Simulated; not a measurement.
# Cr2CdS4: parallel and opposed starts

Does Cr2CdS4 prefer parallel or opposed moments?

Program: an electronic-structure code. Level of theory: PBE with U = 3.5 eV on Cr d; plane-wave spin-polarised DFT, collinear, default PAW files, self-consistent single point. Results are calculated unless marked as measured.

## Step 1: Starting point

The structure is cubic, space group Fd-3m (No. 227). The conventional cell has a = 10.217 Å, b = 10.217 Å, c = 10.217 Å, α = 90.00°, β = 90.00°, γ = 90.00°. Nearest to Cr lie 6 S at 2.42 Å. Nearest to Cd lie 4 S at 2.47 Å. S has 3 Cr at 2.42 Å and 1 Cd at 2.47 Å nearest. Farther neighbours and most contacts between anions are not listed.

## Step 2: Run 1 (ferro ++++)

The density is converged from the given moments; the state reached depends on that start.

All moments start parallel, the simplest order.

input.yaml

```yaml
crystal:
  lattice:
    - [0.0, 5.1087, 5.1087]
    - [5.1087, 0.0, 5.1087]
    - [5.1087, 5.1087, 0.0]
  atoms:
    - { symbol: Cr, position: [0.625, 0.625, 0.625], spin: 3.0 }
    - { symbol: Cr, position: [0.125, 0.625, 0.625], spin: 3.0 }
    - { symbol: Cr, position: [0.625, 0.625, 0.125], spin: 3.0 }
    - { symbol: Cr, position: [0.625, 0.125, 0.625], spin: 3.0 }
    - { symbol: Cd, position: [0.0, 0.0, 0.0] }
    - { symbol: Cd, position: [0.25, 0.25, 0.25] }
    - { symbol: S, position: [0.3893, 0.3893, 0.3893] }
    - { symbol: S, position: [0.4179, 0.8607, 0.8607] }
    - { symbol: S, position: [0.3893, 0.3893, 0.8321] }
    - { symbol: S, position: [0.8607, 0.4179, 0.8607] }
    - { symbol: S, position: [0.8321, 0.3893, 0.3893] }
    - { symbol: S, position: [0.8607, 0.8607, 0.8607] }
    - { symbol: S, position: [0.3893, 0.8321, 0.3893] }
    - { symbol: S, position: [0.8607, 0.8607, 0.4179] }
magnetization:
  spin_polarized: true
kpoints:
  mp_grid: { grid: [6, 6, 6] }
hamiltonian:
  xc: pbe
  hubbard: { sites: [{ species: Cr, l: d, u_eff: 3.5 }] }
scf:
  occupations: { method: fermi_dirac, width: 0.1 }
checkpoint:
  write: ground.run
  compress: false
  write_wavefunctions: false
  write_every: 100000
```

Command:

```console
> dft run input.yaml --threads 8 --pin off --max-ram 15360MiB --backend cpu --events-out ev --progress --plain --runs-dir out
```

Numbers of over 12 decimals in the logs are rounded to 6 here.

What it wrote:

```text
Cr: projections on atomic orbitals take those of the free atom [Ne] 3s2 3p6 3d5 4s1, of charge +0.00 (hamiltonian.pseudopotentials.projection_atoms); the dataset's partial waves leave at most 7.0e-7 of an orbital's norm unspanned inside its sphere
Cd: projections on atomic orbitals take those of the free atom [Ar 3d10] 4s2 4p6 4d10 5s2, of charge +0.00 (hamiltonian.pseudopotentials.projection_atoms); the dataset's partial waves leave at most 1.3e-5 of an orbital's norm unspanned inside its sphere
S: projections on atomic orbitals take those of the free atom [Ne] 3s2 3p4, of charge +0.00 (hamiltonian.pseudopotentials.projection_atoms); the dataset's partial waves leave at most 1.6e-7 of an orbital's norm unspanned inside its sphere
Engine: dft, aarch64-unknown-linux-gnu
Pseudopotentials: kind: paw
Pseudopotential: Cr, paw, valence charge 14, recommended cutoff 420 eV (normal), Cr.paw
Pseudopotential: Cd, paw, valence charge 20, recommended cutoff 420 eV (normal), Cd.paw
Pseudopotential: S, paw, valence charge 6, recommended cutoff 420 eV (normal), S.paw
Functional definition: PBE
  parameter kappa = 0.804
  parameter beta = 0.066725
  exchange = pbe_x(kappa = kappa, mu = beta*pi^2/3)
  correlation = pbe_c(beta = beta)
Crystal: 14 atoms, lattice volume = 266.662 Å³
Basis set: ecut = 420 eV, 5161 PW (Γ)
Bands: 94, of which v1, the nominal top of the filled ones, is band 72 counted from 1 (71 counted from 0)
Symmetry: 48 space group operations
Space group: Fd-3m (ITA 227), of the structure as read, at distance tolerance 6.4e-5 Å
Magnetic group: BNS 227.128 (UNI 1630), of the structure as read, at distance tolerance 6.4e-5 Å
k-points: 16 of 216
Non-local potential: Cr, projectors of the file, l = 0: 3, l = 1: 2, l = 2: 3, l = 3: 1
Non-local potential: Cd, projectors of the file, l = 0: 3, l = 1: 2, l = 2: 2, l = 3: 1
Non-local potential: S, projectors of the file, l = 0: 2, l = 1: 2, l = 2: 2
PAW form: soft (Blöchl's): semilocal exchange-correlation on the pseudo side does not see the compensation charge
PAW one-centre angular grid: Cr, 590 points (default); XC on 64 Gauss nodes
PAW one-centre angular grid: Cd, 590 points (default); XC on 64 Gauss nodes
PAW one-centre angular grid: S, 110 points (default); XC on 64 Gauss nodes
Initial density: superposition of atomic densities (chi_scale 0.1, normalization cell, long waves kept (reshape's long-wave potential 0.03 eV rms))
Starting moments: Σ|m| = 12 μB on 4 of 14 sites
Initial wavefunctions: pseudopotential atomic-orbital guess
Functional: x = pbe(κ = 0.804, μ = 0.219515), c = pbe(β = 0.066725)
SCF iter   1: F=—  HF=-37235.638265 eV  |F-HF|=—  |Δ(HF+E_count)|=         —  Δρ=3.72e-2 (↑3.72e-2 ↓3.11e-2)  dr2=8.08e0  dr2_m=9.29e-1  M=12.000 μB ∫|m|=14.577 μB  β_m=1.00  ethr=3.10e-3  ⟨swp⟩=6.6  Hψ=11278  notcnv=0  defer=9
preconditioner: auto → Resta (q_TF=auto, 2.462 Å⁻¹)  ε∞=6.2  [insulator: Δε(μ)=0.670 eV  Ē_g=9.759 eV  σ=0.100 eV  W_gap=0.90  n_scr=64 (ndim 8)  ℏωp=22.3 eV  f_vac=0.001  D(μ)=0.18/eV (n_scr^D=0)  ε∞_Penn≈6.2]
spin=Collinear: Resta preconditioning applied to the charge; magnetization (m = ρ↑ − ρ↓) channel mixes plain (no charge-response kernel on spin).
SCF iter   2: F=—  HF=-37237.230604 eV  |F-HF|=—  |Δ(HF+E_count)|=    1.59e0  Δρ=1.71e-2 (↑1.37e-2 ↓1.71e-2)  dr2=1.74e0  dr2_m=1.28e-1  M=12.000 μB ∫|m|=15.732 μB  β_m=1.00  ethr=3.10e-3  ⟨swp⟩=2.0  Hψ=5444  notcnv=0  defer=266
SCF iter   3: F=—  HF=-37237.519698 eV  |F-HF|=—  |Δ(HF+E_count)|=   2.89e-1  Δρ=8.22e-3 (↑8.22e-3 ↓8.10e-3)  dr2=6.06e-1  dr2_m=4.92e-3  M=12.000 μB ∫|m|=15.922 μB  β_m=1.00  ethr=1.21e-3  ⟨swp⟩=2.4  Hψ=3495  notcnv=0  defer=268
SCF iter   4: F=—  HF=-37237.797676 eV  |F-HF|=—  |Δ(HF+E_count)|=   2.78e-1  Δρ=2.53e-3 (↑2.53e-3 ↓2.44e-3)  dr2=5.49e-2  dr2_m=3.27e-4  M=12.000 μB ∫|m|=15.900 μB  β_m=0.30  ethr=4.21e-4  ⟨swp⟩=2.3  Hψ=4651  notcnv=0  defer=269
SCF iter   5: F=—  HF=-37238.022231 eV  |F-HF|=—  |Δ(HF+E_count)|=   2.25e-1  Δρ=1.35e-3 (↑1.35e-3 ↓1.08e-3)  dr2=9.86e-3  dr2_m=1.69e-3  M=12.000 μB ∫|m|=15.783 μB  β_m=0.30  ethr=3.82e-5  ⟨swp⟩=2.3  Hψ=5164  notcnv=0  defer=279
Mixer restart at iter 5: flushing history
spin-set hold released at iteration 5 (site moments contracting): the magnetisation degrees of freedom join the quasi-Newton model from the next iteration; the mixer history was flushed
SCF iter   6: F=—  HF=-37238.147824 eV  |F-HF|=—  |Δ(HF+E_count)|=   1.26e-1  Δρ=1.65e-3 (↑1.65e-3 ↓9.75e-4)  dr2=8.26e-3  dr2_m=3.10e-3  M=12.000 μB ∫|m|=15.684 μB  β_m=0.65  ethr=6.85e-6  ⟨swp⟩=2.0  Hψ=3552  notcnv=0  defer=279
SCF iter   7: F=—  HF=-37238.312143 eV  |F-HF|=—  |Δ(HF+E_count)|=   1.64e-1  Δρ=1.34e-3 (↑9.15e-4 ↓1.34e-3)  dr2=1.87e-3  dr2_m=2.63e-3  M=12.000 μB ∫|m|=15.327 μB  β_m=0.81  ethr=5.74e-6  ⟨swp⟩=2.6  Hψ=5666  notcnv=0  defer=275
SCF iter   8: F=—  HF=-37238.319065 eV  |F-HF|=—  |Δ(HF+E_count)|=   6.92e-3  Δρ=2.01e-3 (↑2.01e-3 ↓3.46e-4)  dr2=9.29e-3  dr2_m=3.21e-3  M=12.000 μB ∫|m|=15.188 μB  β_m=0.91  ethr=1.30e-6  ⟨swp⟩=2.2  Hψ=5597  notcnv=0  defer=274
SCF iter   9: F=—  HF=-37238.321373 eV  |F-HF|=—  |Δ(HF+E_count)|=   2.31e-3  Δρ=3.19e-4 (↑3.19e-4 ↓2.99e-4)  dr2=1.11e-3  dr2_m=1.11e-5  M=12.000 μB ∫|m|=15.074 μB  β_m=0.85  ethr=1.30e-6  ⟨swp⟩=2.2  Hψ=5302  notcnv=0  defer=273
SCF iter  10: F=—  HF=-37238.321255 eV  |F-HF|=—  |Δ(HF+E_count)|=   1.18e-4  Δρ=7.30e-5 (↑7.05e-5 ↓7.30e-5)  dr2=3.95e-5  dr2_m=6.12e-7  M=12.000 μB ∫|m|=15.045 μB  β_m=0.75  ethr=7.72e-7  ⟨swp⟩=2.4  Hψ=4573  notcnv=0  defer=273
SCF iter  11: F=—  HF=-37238.321246 eV  |F-HF|=—  |Δ(HF+E_count)|=   9.30e-6  Δρ=1.88e-5 (↑1.88e-5 ↓8.79e-6)  dr2=9.27e-7  dr2_m=1.96e-7  M=12.000 μB ∫|m|=15.039 μB  β_m=0.87  ethr=2.74e-8  ⟨swp⟩=2.0  Hψ=4707  notcnv=0  defer=277
SCF iter  12: F=—  HF=-37238.321247 eV  |F-HF|=—  |Δ(HF+E_count)|=   7.45e-7  Δρ=8.40e-6 (↑8.40e-6 ↓3.66e-6)  dr2=3.32e-7  dr2_m=2.18e-8  M=12.000 μB ∫|m|=15.038 μB  β_m=0.94  ethr=6.44e-10  ⟨swp⟩=2.0  Hψ=4049  notcnv=0  defer=277
SCF iter  13: F=-37238.321247 eV  HF=-37238.321247 eV  |F-HF|=4.36e-9  |Δ(HF+E_count)|=   2.41e-8  Δρ=1.17e-6 (↑1.17e-6 ↓9.91e-7)  dr2=1.33e-8  dr2_m=3.62e-10  M=12.000 μB ∫|m|=15.038 μB  ethr=6.94e-11  ⟨swp⟩=1.0  Hψ=6800  notcnv=0
SCF 1 converged in 13 iterations: F = -37238.321247 eV  dr2 = 1.33e-8
  greatest PAW one-centre occupation: 1.000 electrons in one spin orbital (limit 2), on the Cd atom at site 5 (counted from 0), in its partial waves of l = 0
SCF converged after 13 iterations
Magnetization: 12.0002 μB (78.0001 up, 65.9999 down)
Absolute magnetization: 15.0388 μB (∫|ρ↑−ρ↓|, with the PAW one-centre terms)
Spin contamination: 0.6005 ħ² per cell (⟨S²⟩ above its minimum at these occupations)
Per-site moments (μB) at R_I (Å): [(2.942355, 0.997049), (2.942355, 0.997049), (2.942355, 0.997049), (2.942355, 0.997049), (-0.00131915, 1.016895), (-0.00131915, 1.016895), (-0.144048, 0.997049), (-0.144048, 0.997049), (-0.144048, 0.997049), (-0.144048, 0.997049), (-0.144048, 0.997049), (-0.144048, 0.997049), (-0.144048, 0.997049), (-0.144048, 0.997049)]
Free energy (F): -37238.321247 eV
Harris-Foulkes:  -37238.321247 eV  (|F-HF|=4.36e-9)
Internal energy: -37238.319684 eV  (E = F + TS)
E sigma→0 (E₀):  -37238.320466 eV
Entropy (-TS):   -0.001563 eV (-0.112 meV/atom)
Fermi energy:    9.106416 eV
--- Per-component energies (eV) ---
  E_band       = -2036.902930
  E_kinetic    = 3235.655736
  E_local      = -16184.789029  (includes V_loc(G=0)·N_el)
  E_nonlocal   = 619.635369
  E_hartree    = 7124.229299
  E_xc         = -1689.192704
  E_vxc        = -1855.308273  (∫ρ·V_xc dr)
  E_hubbard    = 7.514138  (on-site DFT+U / exact-exchange correction)
  E_vhub       = -17.598994  (the Hubbard potential's part of the band-sum identity)
  E_paw        = -17755.868648  (= ΣΔE_a)
  E_vpaw       = -2082.950916  (= ΣTr[D̂ρ^β])
  E_aug_tail   = 0.001598  (compensation charges beyond the density's cutoff)
  E_ewald      = -12595.505444
  E_smearing   = -0.001563  (= −TS)
  E_closure    = -0.000000  (closes the sum)
  Σ components = -37238.321247   (vs F -37238.321247, Δ=0.00e0)
Occupation matrices written to <dir>
```

It took 10 s on 8 threads of Arm Neoverse V2, shared host; peak memory 1.8 GiB; 65 s of CPU time.

Site moment by atom:

```csv
atom,site moment (μB)
Cr1,2.94
Cr2,2.94
Cr3,2.94
Cr4,2.94
Cd5,0.00
Cd6,0.00
S7,-0.14
S8,-0.14
S9,-0.14
S10,-0.14
S11,-0.14
S12,-0.14
S13,-0.14
S14,-0.14
```

The run ends ferromagnetic, with moments up to 2.94 μB.

## Step 3: Run 2 (antiferro ++−−)

Opposed moments come next; the k mesh has the same density, so that energies compare.

To compare like with like, the orbital state of the lowest run so far is carried over.

input.yaml

```yaml
crystal:
  lattice:
    - [0.0, 5.1087, 5.1087]
    - [5.1087, 0.0, 5.1087]
    - [5.1087, 5.1087, 0.0]
  atoms:
    - { symbol: Cr, position: [0.625, 0.625, 0.625], spin: 3.0 }
    - { symbol: Cr, position: [0.125, 0.625, 0.625], spin: 3.0 }
    - { symbol: Cr, position: [0.625, 0.625, 0.125], spin: -3.0 }
    - { symbol: Cr, position: [0.625, 0.125, 0.625], spin: -3.0 }
    - { symbol: Cd, position: [0.0, 0.0, 0.0] }
    - { symbol: Cd, position: [0.25, 0.25, 0.25] }
    - { symbol: S, position: [0.3893, 0.3893, 0.3893] }
    - { symbol: S, position: [0.4179, 0.8607, 0.8607] }
    - { symbol: S, position: [0.3893, 0.3893, 0.8321] }
    - { symbol: S, position: [0.8607, 0.4179, 0.8607] }
    - { symbol: S, position: [0.8321, 0.3893, 0.3893] }
    - { symbol: S, position: [0.8607, 0.8607, 0.8607] }
    - { symbol: S, position: [0.3893, 0.8321, 0.3893] }
    - { symbol: S, position: [0.8607, 0.8607, 0.4179] }
magnetization:
  spin_polarized: true
kpoints:
  mp_grid: { grid: [6, 6, 6] }
hamiltonian:
  xc: pbe
  hubbard:
    occupation_matrices:
      a0_more:
        matrix:
          - [0.5145, 0.0008, 0.0008, 0.0, 0.0016]
          - [0.0008, 0.9864, -0.0013, 0.0014, 0.0013]
          - [0.0008, -0.0013, 0.9864, -0.0014, 0.0013]
          - [0.0, 0.0014, -0.0014, 0.5145, 0.0]
          - [0.0016, 0.0013, 0.0013, 0.0, 0.9864]
      a0_less:
        matrix:
          - [0.2554, -0.0029, -0.0029, 0.0, -0.0057]
          - [-0.0029, 0.054, 0.0011, -0.0049, -0.0011]
          - [-0.0029, 0.0011, 0.054, 0.0049, -0.0011]
          - [0.0, -0.0049, 0.0049, 0.2554, 0.0]
          - [-0.0057, -0.0011, -0.0011, 0.0, 0.054]
      a1_more:
        matrix:
          - [0.5145, -0.0008, 0.0008, 0.0, -0.0016]
          - [-0.0008, 0.9864, 0.0013, -0.0014, 0.0013]
          - [0.0008, 0.0013, 0.9864, -0.0014, -0.0013]
          - [0.0, -0.0014, -0.0014, 0.5145, 0.0]
          - [-0.0016, 0.0013, -0.0013, 0.0, 0.9864]
      a1_less:
        matrix:
          - [0.2554, 0.0029, -0.0029, 0.0, 0.0057]
          - [0.0029, 0.054, -0.0011, 0.0049, -0.0011]
          - [-0.0029, -0.0011, 0.054, 0.0049, 0.0011]
          - [0.0, 0.0049, 0.0049, 0.2554, 0.0]
          - [0.0057, -0.0011, 0.0011, 0.0, 0.054]
      a2_more:
        matrix:
          - [0.5145, -0.0008, -0.0008, 0.0, 0.0016]
          - [-0.0008, 0.9864, -0.0013, -0.0014, -0.0013]
          - [-0.0008, -0.0013, 0.9864, 0.0014, -0.0013]
          - [0.0, -0.0014, 0.0014, 0.5145, 0.0]
          - [0.0016, -0.0013, -0.0013, 0.0, 0.9864]
      a2_less:
        matrix:
          - [0.2554, 0.0029, 0.0029, 0.0, -0.0057]
          - [0.0029, 0.054, 0.0011, 0.0049, 0.0011]
          - [0.0029, 0.0011, 0.054, -0.0049, 0.0011]
          - [0.0, 0.0049, -0.0049, 0.2554, 0.0]
          - [-0.0057, 0.0011, 0.0011, 0.0, 0.054]
      a3_more:
        matrix:
          - [0.5145, 0.0008, -0.0008, 0.0, -0.0016]
          - [0.0008, 0.9864, 0.0013, 0.0014, -0.0013]
          - [-0.0008, 0.0013, 0.9864, 0.0014, 0.0013]
          - [0.0, 0.0014, 0.0014, 0.5145, 0.0]
          - [-0.0016, -0.0013, 0.0013, 0.0, 0.9864]
      a3_less:
        matrix:
          - [0.2554, -0.0029, 0.0029, 0.0, 0.0057]
          - [-0.0029, 0.054, -0.0011, -0.0049, 0.0011]
          - [0.0029, -0.0011, 0.054, -0.0049, -0.0011]
          - [0.0, -0.0049, -0.0049, 0.2554, 0.0]
          - [0.0057, 0.0011, -0.0011, 0.0, 0.054]
    sites:
      - { site: 0, l: d, u_eff: 3.5, starting_ns: [{ spin: up, occupation_matrix: a0_more }, { spin: down, occupation_matrix: a0_less }] }
      - { site: 1, l: d, u_eff: 3.5, starting_ns: [{ spin: up, occupation_matrix: a1_more }, { spin: down, occupation_matrix: a1_less }] }
      - { site: 2, l: d, u_eff: 3.5, starting_ns: [{ spin: up, occupation_matrix: a2_less }, { spin: down, occupation_matrix: a2_more }] }
      - { site: 3, l: d, u_eff: 3.5, starting_ns: [{ spin: up, occupation_matrix: a3_less }, { spin: down, occupation_matrix: a3_more }] }
scf:
  occupations: { method: fermi_dirac, width: 0.1 }
  lower_state_search: "off"
checkpoint:
  write: ground.run
  compress: false
  write_wavefunctions: false
  write_every: 100000
```

What it wrote:

```text
Warning: crystal.symmetry: narrowed to the stabiliser of the occupation matrices — unitary ops 8 → 4, anti-unitary 8 → 4; lowered by the specified shells (site 0, l: d), (site 1, l: d), (site 2, l: d), (site 3, l: d); largest admitted image defect 4.4e-16, smallest excluded 1.1e-4 — at a rounding scale rather than a splitting's, so precision (not physics) most likely lowered the group: (i) a fixed point transcribed at too few decimals — re-emit the block at full precision (to 7 decimals or more, rounded to nearest) from a symmetrised source (a converged report's `n_mat` / `n_mat_spinor`) (of a frozen-density pass: [rest of the remark cut]
[...]
Crystal: 14 atoms, lattice volume = 266.662 Å³
Basis set: ecut = 420 eV, 5161 PW (Γ)
Bands: 94, of which v1, the nominal top of the filled ones, is band 72 counted from 1 (71 counted from 0)
Symmetry: 4 space group operations
k-points: 68 of 216
[...]
Starting moments: Σ|m| = 12 μB on 4 of 14 sites
[...]
SCF iter   1: F=—  HF=-37238.052192 eV  |F-HF|=—  |Δ(HF+E_count)|=         —  Δρ=4.09e-2 (↑4.09e-2 ↓4.09e-2)  dr2=1.24e1  dr2_m=1.26e0  M=0.000 μB ∫|m|=13.266 μB  β_m=1.00  ethr=3.10e-3  ⟨swp⟩=6.0  Hψ=47802  notcnv=0  defer=126
[...]
SCF iter  14: F=-37238.086732 eV  HF=-37238.086732 eV  |F-HF|=2.39e-9  |Δ(HF+E_count)|=   4.92e-8  Δρ=9.82e-7 (↑7.22e-7 ↓9.82e-7)  dr2=5.68e-9  dr2_m=5.37e-10  M=0.000 μB ∫|m|=14.264 μB  ethr=2.84e-11  ⟨swp⟩=1.0  Hψ=34104  notcnv=0
SCF 1 converged in 14 iterations: F = -37238.086732 eV  dr2 = 5.68e-9
[...]
SCF converged after 14 iterations
an eigenvalue changed by more than its tolerance at an iteration that met the thresholds in force, so the SCF went on 1 time: the last check found none over its tolerance
Magnetization: 0.0000 μB (72.0000 up, 72.0000 down)
Absolute magnetization: 14.2673 μB (∫|ρ↑−ρ↓|, with the PAW one-centre terms)
[...]
Per-site moments (μB) at R_I (Å): [(2.874203, 0.997049), (2.874203, 0.997049), (-2.874200, 0.997049), (-2.874200, 0.997049), (-1.2123913216703232e-7, 1.016895), (-1.2123913239700653e-7, 1.016895), (0.042946, 0.997049), (0.042946, 0.997049), (-0.042947, 0.997049), (-0.042947, 0.997049), (0.042946, 0.997049), (0.042946, 0.997049), (-0.042947, 0.997049), (-0.042947, 0.997049)]
Free energy (F): -37238.086732 eV
[...]
Internal energy: -37238.085682 eV  (E = F + TS)
E sigma→0 (E₀):  -37238.086207 eV
Entropy (-TS):   -0.001050 eV (-0.075 meV/atom)
Fermi energy:    9.087522 eV
[...]
--- Specified on-site occupations, and those of the state reported ---
  electrons in the specified blocks: 18.6440 specified, 18.6236 found
  site 2 (l=d) ↓: largest change of an orbital's occupation 0.0314; electrons 3.9882 specified, 3.9524 found; spectral distance 0.0311
[...]
site 0 (l=d) ↑: largest change of an orbital's occupation 0.0314; electrons 3.9882 specified, 3.9524 found; spectral distance 0.0311
[...]
Occupation matrices written to <dir>
```

Elapsed: 43 s, on 8 threads; peak memory 3.5 GiB.

Site moment by atom:

```csv
atom,site moment (μB)
Cr1,2.87
Cr2,2.87
Cr3,-2.87
Cr4,-2.87
Cd5,0.00
Cd6,0.00
S7,0.04
S8,0.04
S9,-0.04
S10,-0.04
S11,0.04
S12,0.04
S13,-0.04
S14,-0.04
```

The run ends antiferromagnetic, with moments up to 2.87 μB, 16.8 meV an atom above the first run in free energy.

[end of part 1 of 2]

[Logs and program files are shortened in this print: banners, set-up blocks, solver, clock and traceback lines can be left out without a mark of their own.]

[Logs are printed without paths, hosts, clocks, repeated set-up lines and the standing remarks that a program may print on its own settings, such as how far it seeks lower states.]

[Hosts, paths, dates, database ids (printed as entryN), source tags and the programs' standing remarks are cut or masked in the printed files.]

[Where a cell is said to come from a database of computed structures, the database is the Materials Project.]
